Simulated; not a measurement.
# Grüneisen parameters and expansion of NbC (Niobocarbide, Fm-3m)

Aim: how the vibrations of NbC (Niobocarbide) shift with volume, and the expansion that follows.

Main program and level: unnamed code; DFT PBEsol, scalar-relativistic, plane waves, PAW; PAW set soft_1.

Report form: the programs' logs are mostly left out.

### 1. The starting structure

Symmetry: Fm-3m, No. 225, cubic system. Conventional cell: a = 4.469 Å, b = 4.469 Å, c = 4.469 Å, α = 90.00°, β = 90.00°, γ = 90.00°. Nb has 6 C at 2.23 Å nearest. Nearest to C lie 6 Nb at 2.23 Å. Farther neighbours are not listed.

### 2. A first coarse run

A cheap single point shows whether the cell is a metal or an insulator and how far it is from rest; that sets the k-mesh and the occupations of what follows.

input.yaml

```yaml
crystal:
  lattice:
    - [0.0, 2.23455, 2.23455]
    - [2.23455, 0.0, 2.23455]
    - [2.23455, 2.23455, 0.0]
  atoms:
    - { symbol: Nb, position: [0.0, 0.0, 0.0] }
    - { symbol: C, position: [0.5, 0.5, 0.5] }
kpoints:
  mp_grid: { grid: [8, 8, 8] }
hamiltonian:
  xc: pbesol
  pseudopotentials: { kind: paw, paw: { folder: soft_1 }, xc_functional: pbe }
scf:
  occupations: { method: gaussian, width: 0.1 }
  lower_state_search: "off"
output:
  forces: true
  stress: true
  eigenvalues: true
```

The run is started by

```console
$ dft run input.yaml --threads 8 --pin off --max-ram 16384MiB --backend cpu --events-out ev --progress --plain --runs-dir out
```

Run time: 1.1 s. Hardware: 8 threads of Arm Neoverse N1, shared host; peak memory 0.28 GiB.

Numbers from this step:

```
pressure          : -4.008 GPa
volume per atom   : 11.16 Å³/atom
gap on the k-mesh : 0 eV
```

The start is under -4.0 GPa at this level and looks like a metal on this mesh.

### 3. Relaxation

Phonons are second derivatives about a minimum, so cell and atoms are relaxed first, inside the symmetry of the start.

input.yaml, as its differences from that of step 2:

```diff
@@ -9,3 +9,3 @@
 kpoints:
-  mp_grid: { grid: [8, 8, 8] }
+  mp_grid: { grid: [16, 16, 16] }
 hamiltonian:
@@ -20 +20,6 @@
   eigenvalues: true
+relax:
+  adjacent_minimum: "off"
+  f_tol: 0.005
+  max_steps: 80
+  cell: { stress_tol: 0.05 }
```

It took 4.9 s on 8 threads; peak memory 0.36 GiB.

Step by step:

| step | energy less that of the first step (eV) | largest force component (eV/Å) | pressure (GPa) | volume (Å³) |
| --- | --- | --- | --- | --- |
| 1 | 0.0000 | 0.0000 | -4.03 | 22.32 |
| 2 | -0.0030 | 0.0000 | 2.20 | 21.88 |
| 3 | -0.0039 | 0.0000 | -0.04 | 22.03 |
| 4* | -0.0036 | 0.0000 | -0.06 | 22.03 |
| 5 | -0.0037 | 0.0000 | 0.00 | 22.03 |
| 6* | -0.0036 | 0.0000 | 0.00 | 22.03 |

Relaxation steps marked * repeat the geometry before them on a plane-wave basis chosen anew for their cell, so energy and pressure can jump there.

The run keeps the 48 symmetry operations that it works with, so distortions that break them were not tested.

| conventional cell, symmetrised | before | after | change |
| --- | --- | --- | --- |
| a (Å) | 4.469 | 4.450 | -0.4 % |
| b (Å) | 4.469 | 4.450 | -0.4 % |
| c (Å) | 4.469 | 4.450 | -0.4 % |
| volume (Å³/atom) | 11.16 | 11.01 | -1.3 % |

Final coordinates:

```xyz
2
Lattice="0.0000 2.2249 2.2249 2.2249 0.0000 2.2249 2.2249 2.2249 0.0000" Properties=species:S:1:pos:R:3 pbc="T T T"
Nb    0.0000    0.0000    0.0000
C     2.2249    2.2249    2.2249
```

This step gave:

| Property | Result |
| --- | --- |
| pressure | -7.86e-4 GPa |
| volume per atom | 11.01 Å³/atom |

The relaxation ends with a pressure of 0.00 GPa.

### 4. Relaxing to small residual forces and stress

The relaxation is repeated with tighter thresholds on force and stress, since phonons are sensitive to what is left; a change of mesh or smearing in the input moves the cell too.

input.yaml, the sections that differ from step 3:

```yaml
crystal:
  lattice:
    - [0.0, 2.2249334339, 2.2249334339]
    - [2.2249334339, 0.0, 2.2249334339]
    - [2.2249334339, 2.2249334339, 0.0]
  atoms:
    - { symbol: Nb, position: [0.0, 0.0, 0.0] }
    - { symbol: C, position: [0.5, 0.5, 0.5] }
scf:
  occupations: { method: methfessel_paxton, width: 0.2 }
  lower_state_search: "off"
output:
  forces: true
  stress: true
  eigenvalues: true
  write_density: true
  write_potential: true
  elf: true
  volumetric_format: npy
relax:
  adjacent_minimum: "off"
  f_tol: 0.001
  max_steps: 60
  cell: { stress_tol: 0.01 }
# kpoints, hamiltonian: as in step 3
```

Run time: 2.8 s. Hardware: 8 threads; peak memory 0.37 GiB; 17 s of CPU time.

Little changed from the start: no atom moved by 0.005 Å and no cell edge by 0.1 %.

Numbers from this step:

```
pressure : 0.007209 GPa
```

Valence density in the ac plane of the conventional cell at fractional y = 0.000, with atoms of Nb and C within 0.2 Å of it. It is the smooth field of the valence electrons, not physical close to the nuclei.

Values in e/Å³, 14 rows by 14 columns, each cell a mean:
```
5.0 4.5 2.0 0.6 0.6 1.2 1.6 1.6 1.5 0.8 0.5 1.0 3.3 5.0
3.7 2.6 1.0 0.4 0.4 0.8 1.2 1.3 1.0 0.6 0.4 0.6 1.7 3.3
1.2 0.8 0.4 0.3 0.3 0.4 0.6 0.7 0.5 0.4 0.3 0.3 0.6 1.0
0.6 0.5 0.3 0.2 0.3 0.4 0.6 0.7 0.5 0.3 0.2 0.3 0.4 0.5
0.9 0.7 0.5 0.3 0.4 1.0 2.0 2.3 1.5 0.6 0.3 0.4 0.6 0.8
1.6 1.2 0.7 0.5 0.8 2.6 4.5 4.8 3.7 1.5 0.5 0.5 1.0 1.5
1.6 1.6 0.9 0.6 1.2 3.7 5.0 4.7 4.8 2.3 0.7 0.7 1.3 1.6
1.6 1.5 0.8 0.5 1.0 3.3 5.0 5.0 4.5 2.0 0.6 0.6 1.2 1.6
1.3 1.0 0.6 0.4 0.6 1.7 3.3 3.7 2.6 1.0 0.4 0.4 0.8 1.2
0.7 0.5 0.4 0.3 0.3 0.6 1.0 1.2 0.8 0.4 0.3 0.3 0.4 0.6
0.7 0.5 0.3 0.2 0.3 0.4 0.5 0.6 0.5 0.3 0.2 0.3 0.4 0.6
2.3 1.5 0.6 0.3 0.4 0.6 0.8 0.9 0.7 0.5 0.3 0.4 1.0 2.0
4.8 3.7 1.5 0.5 0.5 1.0 1.5 1.6 1.2 0.7 0.5 0.8 2.6 4.5
4.7 4.8 2.3 0.7 0.7 1.3 1.6 1.6 1.6 0.9 0.6 1.2 3.7 5.0
```
Columns run along a (4.4 Å), rows up along c (4.4 Å), edges of the conventional cell, whose origin can differ from the input's. Atoms in or near the plane, at fractional coordinates: Nb at (0.00, 0.00), Nb at (0.50, 0.50), C at (0.50, 0.00), C at (0.00, 0.50).

Electrostatic potential energy in the ac plane of the conventional cell at fractional y = 0.000, with atoms of Nb and C within 0.2 Å of it. With pseudopotentials it is smooth inside the atoms' cores, unlike the true potential.

Values in eV, 14 rows by 14 columns, each cell a mean:
```
-55 -45 -19   7  13  -5 -34 -41 -21   8  12  -5 -33 -52
-37 -26  -5  12  16  11  -5 -10   3  15  15   5 -16 -33
 -7   0  10  16  18  16  13  12  15  17  17  14   5  -5
 11  14  17  18  16  12   7   5   9  14  17  17  15  12
  5  12  17  17  10  -5 -19 -23 -13   4  14  17  15   8
-28 -10  12  14   0 -26 -45 -49 -37 -13   9  15   3 -21
-48 -28   5  11  -7 -37 -55 -56 -49 -23   5  12 -10 -41
-41 -21   8  12  -5 -33 -52 -55 -45 -19   7  13  -5 -34
-10   3  15  15   5 -16 -33 -37 -26  -5  12  16  11  -5
 12  15  17  17  14   5  -5  -7   0  10  16  18  16  13
  5   9  14  17  17  15  12  11  14  17  18  16  12   7
-23 -13   4  14  17  15   8   5  12  17  17  10  -5 -19
-49 -37 -13   9  15   3 -21 -28 -10  12  14   0 -26 -45
-56 -49 -23   5  12 -10 -41 -48 -28   5  11  -7 -37 -55
```
Columns run along a (4.4 Å; values clipped at the 3rd and 97th percentile), rows up along c (4.4 Å), edges of the conventional cell, whose origin can differ from the input's. Atoms in or near the plane, at fractional coordinates: Nb at (0.00, 0.00), Nb at (0.50, 0.50), C at (0.50, 0.00), C at (0.00, 0.50).

ELF in the ac plane of the conventional cell at fractional y = 0.000, with atoms of Nb and C within 0.2 Å of it. It is the smooth field of the valence electrons, not physical close to the nuclei.

Ten even steps from '_' (0.10) to '@' (0.76), each cell a mean:
```
++@@##::##@@==::##@@--==@@**
@@%%==..**@@@@@@@@%%--::**@@
==--....==**####**++::..::==
------::....::::::....::----
@@@@##--..==####**::..++%%@@
**%%@@----%%@@%%@@**::**@@##
__**@@--==@@++::%%##::##@@::
::##@@--==@@**++@@##::##@@==
@@@@%%--::**@@@@%%==..**@@@@
##**++::..::====--....==**##
::::....::----------::....::
##**::..++%%@@@@@@##--..==##
%%@@**::**@@##**%%@@----%%@@
::%%##::##@@::__**@@--==@@++
```
Columns run along a (4.4 Å), rows up along c (4.4 Å), edges of the conventional cell, whose origin can differ from the input's. Atoms in or near the plane, at fractional coordinates: Nb at (0.00, 0.00), Nb at (0.50, 0.50), C at (0.50, 0.00), C at (0.00, 0.50).

The residual pressure is 0.0072 GPa, small enough for phonons.

### 5. Lattice dynamics at this volume, V/V0 1

The same q-mesh and k-mesh are kept at every volume, so that much of their error can cancel in the differences.

input.yaml, the sections that differ from step 4:

```yaml
crystal:
  lattice:
    - [0.0, 2.2248820645, 2.2248820645]
    - [2.2248820645, 0.0, 2.2248820645]
    - [2.2248820645, 2.2248820645, 0.0]
  atoms:
    - { symbol: Nb, position: [0.0, 0.0, 0.0] }
    - { symbol: C, position: [0.5, 0.5, 0.5] }
output:
  eigenvalues: true
phonons:
  method: dfpt
  qmesh: [4, 4, 4]
  temperatures: { t_max: 1000, t_step: 50 }
  qpath:
    path:
      - [[0.0, 0.0, 0.0], [0.5, 0.0, 0.5], [0.625, 0.25, 0.625]]
      - [[0.375, 0.375, 0.75], [0.0, 0.0, 0.0], [0.5, 0.5, 0.5], [0.5, 0.25, 0.75], [0.5, 0.0, 0.5]]
    npoints: 10
# kpoints, hamiltonian, scf: as in step 4
# relax: removed
```

The job ended after 3.7 min (8 threads; peak memory 3.2 GiB).

Numbers from this step:

| Property | Result |
| --- | --- |
| Γ frequencies | 0, 0, 0, 545.1, 545.1, 545.1 cm⁻¹ (negative: imaginary) |
| lowest frequency on the path | 0 cm⁻¹ |
| zero-point energy | 0.1440 eV/cell |
| point group | m-3m |
| highest frequency | 656.1 cm⁻¹ |
| Debye temperature from the second moment | 811 K |

No LO-TO term. The phonon branches at the labelled points (cm⁻¹):

| point | branch 1 | branch 2 | branch 3 | branch 4 | branch 5 | branch 6 |
| --- | --- | --- | --- | --- | --- | --- |
| Γ | 0 | 0 | 0 | 545 | 545 | 545 |
| halfway | 157 | 157 | 204 | 546 | 546 | 630 |
| X | 208 | 208 | 242 | 561 | 561 | 596 |
| halfway | 205 | 222 | 241 | 565 | 572 | 586 |
| U | 189 | 228 | 233 | 564 | 577 | 597 |
| jump to K | 189 | 228 | 233 | 564 | 577 | 597 |
| halfway | 145 | 174 | 201 | 550 | 588 | 632 |
| Γ | 0 | 0 | 0 | 545 | 545 | 545 |
| halfway | 144 | 144 | 222 | 572 | 572 | 622 |
| L | 113 | 113 | 154 | 596 | 596 | 656 |
| halfway | 160 | 185 | 215 | 580 | 582 | 624 |
| W | 189 | 227 | 227 | 555 | 555 | 606 |
| halfway | 206 | 223 | 238 | 560 | 578 | 584 |
| X | 208 | 208 | 242 | 561 | 561 | 596 |

Tetrahedra on 24 24 24, mean over bins of 10 cm⁻¹. Table of phonon density of states by wavenumber; read off at these points:

| wavenumber (cm⁻¹) | phonon density of states (1/cm⁻¹/cell) |
| --- | --- |
| 5 | 0 |
| 25 | 3.0e-5 |
| 45 | 1.7e-4 |
| 55 | 2.7e-4 |
| 75 | 5.9e-4 |
| 95 | 0.00114 |
| 115 | 0.00278 |
| 125 | 0.00584 |
| 145 | 0.0247 |
| 165 | 0.0223 |
| 185 | 0.0260 |
| 195 | 0.0261 |
| 205 | 0.0390 |
| 215 | 0.0375 |
| 235 | 0.0179 |
| 255 | 0 |
| 265 | 0 |
| 285 | 0 |
| 305 | 0 |
| 325 | 0 |
| 335 | 0 |
| 355 | 0 |
| 375 | 0 |
| 395 | 0 |
| 405 | 0 |
| 425 | 0 |
| 445 | 0 |
| 465 | 0 |
| 475 | 0 |
| 495 | 0 |
| 515 | 0 |
| 535 | 0 |
| 545 | 0.0112 |
| 555 | 0.0494 |
| 565 | 0.0411 |
| 585 | 0.0368 |
| 595 | 0.0421 |
| 605 | 0.015 |
| 615 | 0.0173 |
| 635 | 0.0222 |
| 655 | 0.0015 |

Harmonic. Thermo, by row:

| T (K) | F_vib (meV/atom) | S (J/mol-atom/K) | C_V (J/mol-atom/K) |
| --- | --- | --- | --- |
| 0 | 71.98 | 0 | 0 |
| 50 | 71.92 | 0.538 | 1.96 |
| 100 | 70.91 | 3.625 | 7.27 |
| 150 | 68.08 | 7.31 | 11.01 |
| 200 | 63.35 | 10.91 | 14.09 |
| 250 | 56.8 | 14.33 | 16.52 |
| 300 | 48.54 | 17.51 | 18.35 |
| 350 | 38.7 | 20.45 | 19.7 |
| 400 | 27.39 | 23.15 | 20.71 |
| 450 | 14.74 | 25.63 | 21.47 |
| 500 | 0.86 | 27.93 | 22.05 |
| 550 | -14.17 | 30.05 | 22.5 |
| 600 | -30.26 | 32.02 | 22.86 |
| 650 | -47.33 | 33.86 | 23.14 |
| 700 | -65.33 | 35.59 | 23.37 |
| 750 | -84.2 | 37.21 | 23.57 |
| 800 | -103.9 | 38.73 | 23.72 |
| 850 | -124.3 | 40.17 | 23.86 |
| 900 | -145.5 | 41.54 | 23.97 |
| 950 | -167.4 | 42.84 | 24.07 |
| 1000 | -189.9 | 44.08 | 24.15 |

The modes has structure finer than the step of the table below, so its rows give means over 20 cm⁻¹, whole bins alone (the curve runs from -10 to 686 cm⁻¹). Peaks (cm⁻¹: height): C 558.7: 0.0439, 589.4: 0.0405, 628.7: 0.0232; Nb 208.7: 0.0377.

Phonopy on the run's constants, 21x21x21 mesh, Gaussian sigma 5.0 cm⁻¹. Table of modes by wavenumber; means over each step; values in 1/cm⁻¹/cell:

| wavenumber (cm⁻¹) | C | Nb |
| --- | --- | --- |
| 0 | 0 | 1.3e-5 |
| 20 | 1.6e-6 | 1.3e-5 |
| 40 | 1.9e-5 | 1.4e-4 |
| 60 | 4.6e-5 | 3.8e-4 |
| 80 | 7.0e-5 | 6.1e-4 |
| 100 | 1.3e-4 | 0.00131 |
| 120 | 2.2e-4 | 0.00443 |
| 140 | 4.0e-4 | 0.0166 |
| 160 | 4.2e-4 | 0.0226 |
| 180 | 3.7e-4 | 0.0241 |
| 200 | 5.6e-4 | 0.0316 |
| 220 | 6.2e-4 | 0.0341 |
| 240 | 1.5e-4 | 0.0111 |
| 260 | 6.2e-7 | 1.1e-4 |
| 280 | 0 | 0 |
| 300 | 0 | 0 |
| 320 | 0 | 0 |
| 340 | 0 | 0 |
| 360 | 0 | 0 |
| 380 | 0 | 0 |
| 400 | 0 | 0 |
| 420 | 0 | 0 |
| 440 | 0 | 0 |
| 460 | 0 | 0 |
| 480 | 0 | 0 |
| 500 | 0 | 0 |
| 520 | 6.8e-6 | 4.7e-7 |
| 540 | 0.00863 | 5.4e-4 |
| 560 | 0.0397 | 0.00161 |
| 580 | 0.0361 | 5.6e-4 |
| 600 | 0.0281 | 1.8e-4 |
| 620 | 0.0192 | 8.6e-5 |
| 640 | 0.0140 | 3.1e-5 |
| 660 | 0.00126 | 1.4e-6 |

No LO-TO term. Modes at Γ, with each element's share of the kinetic energy:

| mode | frequency (cm⁻¹) | symmetry | Nb % | C % |
| --- | --- | --- | --- | --- |
| 1 | 0.0 | T1u | 89 | 11 |
| 2 | 0.0 | T1u | 89 | 11 |
| 3 | 0.0 | T1u | 89 | 11 |
| 4 | 545.1 | T1u | 11 | 89 |
| 5 | 545.1 | T1u | 11 | 89 |
| 6 | 545.1 | T1u | 11 | 89 |

Displacements in mode 6 (545.1 cm⁻¹), the largest set to 1:
```
Nb1  0.00  0.02 -0.13
C2   0.00 -0.18  1.00
```

No mode is imaginary beyond numerical noise at the solved wavevectors.

### 6. Single point at a scaled cell, V/V0 1.015

Symmetry fixes every atom, so a single point at the scaled cell gives the energy and pressure of this member.

input.yaml, the sections that differ from step 5:

```yaml
crystal:
  lattice:
    - [0.0, 2.2359513117, 2.2359513117]
    - [2.2359513117, 0.0, 2.2359513117]
    - [2.2359513117, 2.2359513117, 0.0]
  atoms:
    - { symbol: Nb, position: [0.0, 0.0, 0.0] }
    - { symbol: C, position: [0.5, 0.5, 0.5] }
output:
  forces: true
  stress: true
  eigenvalues: true
# kpoints, hamiltonian, scf: as in step 5
# phonons: removed
```

Run time: 1.6 s. Hardware: 8 threads; peak memory 0.34 GiB.

This step gave:

```yaml
pressure: -4.615 GPa
volume_per_atom: 11.18 Å³/atom
```

The run ends at a pressure of -4.61 GPa.

### 7. Lattice dynamics at this volume, V/V0 1.015

input.yaml, as its differences from that of step 6:

```diff
@@ -17,4 +17,11 @@
 output:
-  forces: true
-  stress: true
   eigenvalues: true
+phonons:
+  method: dfpt
+  qmesh: [4, 4, 4]
+  temperatures: { t_max: 1000, t_step: 50 }
+  qpath:
+    path:
+      - [[0.0, 0.0, 0.0], [0.5, 0.0, 0.5], [0.625, 0.25, 0.625]]
+      - [[0.375, 0.375, 0.75], [0.0, 0.0, 0.0], [0.5, 0.5, 0.5], [0.5, 0.25, 0.75], [0.5, 0.0, 0.5]]
+    npoints: 10
```

Wall time 3.8 min (8 threads); peak memory 3.3 GiB; 27 min of CPU time.

No mode is imaginary beyond numerical noise at the solved wavevectors. The highest zone-centre mode (no LO–TO term) moved by -2.9 % for a volume change of +1.5 %.

### 8. A cell at another volume, V/V0 0.985

The cell differs from the one that the last finished run ended in (a 3.162 → 3.131 Å, b 3.162 → 3.131 Å, c 3.162 → 3.131 Å).

input.yaml, the sections that differ from step 7:

```yaml
crystal:
  lattice:
    - [0.0, 2.2137015639, 2.2137015639]
    - [2.2137015639, 0.0, 2.2137015639]
    - [2.2137015639, 2.2137015639, 0.0]
  atoms:
    - { symbol: Nb, position: [0.0, 0.0, 0.0] }
    - { symbol: C, position: [0.5, 0.5, 0.5] }
output:
  forces: true
  stress: true
  eigenvalues: true
# kpoints, hamiltonian, scf: as in step 7
# phonons: removed
```

Run time: 1.1 s. Hardware: 8 threads; peak memory 0.33 GiB.

The run ends at a pressure of 5.00 GPa.

### 9. Lattice dynamics at this volume, V/V0 0.985

Phonons at this volume give one point of F(V, T); meshes stay fixed along the series.

input.yaml, as its differences from that of step 8:

```diff
@@ -17,4 +17,11 @@
 output:
-  forces: true
-  stress: true
   eigenvalues: true
+phonons:
+  method: dfpt
+  qmesh: [4, 4, 4]
+  temperatures: { t_max: 1000, t_step: 50 }
+  qpath:
+    path:
+      - [[0.0, 0.0, 0.0], [0.5, 0.0, 0.5], [0.625, 0.25, 0.625]]
+      - [[0.375, 0.375, 0.75], [0.0, 0.0, 0.0], [0.5, 0.5, 0.5], [0.5, 0.25, 0.75], [0.5, 0.0, 0.5]]
+    npoints: 10
```

Wall time 3.7 min (8 threads); peak memory 3.2 GiB.

No LO-TO term. The phonon branches at the labelled points (cm⁻¹):

| point | branch 1 | branch 2 | branch 3 | branch 4 | branch 5 | branch 6 |
| --- | --- | --- | --- | --- | --- | --- |
| Γ | 0 | 0 | 0 | 561 | 561 | 561 |
| halfway | 158 | 158 | 212 | 562 | 562 | 644 |
| X | 212 | 212 | 249 | 576 | 576 | 610 |
| halfway | 210 | 226 | 247 | 580 | 586 | 600 |
| U | 196 | 234 | 239 | 578 | 591 | 610 |
| jump to K | 196 | 234 | 239 | 578 | 591 | 610 |
| halfway | 152 | 176 | 208 | 566 | 602 | 645 |
| Γ | 0 | 0 | 0 | 561 | 561 | 561 |
| halfway | 149 | 149 | 228 | 586 | 586 | 636 |
| L | 122 | 122 | 163 | 610 | 610 | 669 |
| halfway | 168 | 191 | 221 | 594 | 596 | 637 |
| W | 197 | 232 | 232 | 569 | 569 | 618 |
| halfway | 212 | 227 | 244 | 574 | 592 | 598 |
| X | 212 | 212 | 249 | 576 | 576 | 610 |

No mode is imaginary beyond numerical noise at the solved wavevectors. The highest zone-centre mode (no LO–TO term) moved by +3.0 % for a volume change of -1.5 %.

### 10. Single point at a scaled cell, V/V0 1.03

The cell differs from the one that the last finished run ended in (a 3.131 → 3.178 Å, b 3.131 → 3.178 Å, c 3.131 → 3.178 Å).

input.yaml, the sections that differ from step 9:

```yaml
crystal:
  lattice:
    - [0.0, 2.2469120325, 2.2469120325]
    - [2.2469120325, 0.0, 2.2469120325]
    - [2.2469120325, 2.2469120325, 0.0]
  atoms:
    - { symbol: Nb, position: [0.0, 0.0, 0.0] }
    - { symbol: C, position: [0.5, 0.5, 0.5] }
output:
  forces: true
  stress: true
  eigenvalues: true
# kpoints, hamiltonian, scf: as in step 9
# phonons: removed
```

Elapsed: 1.1 s, on 8 threads; peak memory 0.34 GiB.

The run ends at a pressure of -8.89 GPa.

### 11. Phonons, V/V0 1.03

input.yaml, as its differences from that of step 10:

```diff
@@ -17,4 +17,11 @@
 output:
-  forces: true
-  stress: true
   eigenvalues: true
+phonons:
+  method: dfpt
+  qmesh: [4, 4, 4]
+  temperatures: { t_max: 1000, t_step: 50 }
+  qpath:
+    path:
+      - [[0.0, 0.0, 0.0], [0.5, 0.0, 0.5], [0.625, 0.25, 0.625]]
+      - [[0.375, 0.375, 0.75], [0.0, 0.0, 0.0], [0.5, 0.5, 0.5], [0.5, 0.25, 0.75], [0.5, 0.0, 0.5]]
+    npoints: 10
```

It took 3.8 min on 8 threads; peak memory 3.3 GiB; 28 min of CPU time.

No mode is imaginary beyond numerical noise at the solved wavevectors. The highest zone-centre mode (no LO–TO term) moved by -5.8 % for a volume change of +3.0 %.

### 12. A cell at another volume, V/V0 0.97

The cell differs from the one that the last finished run ended in (a 3.178 → 3.115 Å, b 3.178 → 3.115 Å, c 3.178 → 3.115 Å).

input.yaml, the sections that differ from step 11:

```yaml
crystal:
  lattice:
    - [0.0, 2.2024069717, 2.2024069717]
    - [2.2024069717, 0.0, 2.2024069717]
    - [2.2024069717, 2.2024069717, 0.0]
  atoms:
    - { symbol: Nb, position: [0.0, 0.0, 0.0] }
    - { symbol: C, position: [0.5, 0.5, 0.5] }
output:
  forces: true
  stress: true
  eigenvalues: true
# kpoints, hamiltonian, scf: as in step 11
# phonons: removed
```

Elapsed: 1.1 s, on 8 threads; peak memory 0.34 GiB; 6 s of CPU time.

The run ends at a pressure of 10.41 GPa.

(Continued in part 2 of 2.)

[Logs are printed without paths, hosts, clocks, repeated set-up lines and the standing remarks that a program may print on its own settings, such as how far it seeks lower states.]

[Hosts, paths, dates, database ids (printed as entryN), source tags and the programs' standing remarks are cut or masked in the printed files.]

[A step with changed settings may run another functional than the one named; its input shows which.]

[Of the runs on displaced cells, only some may be shown.]
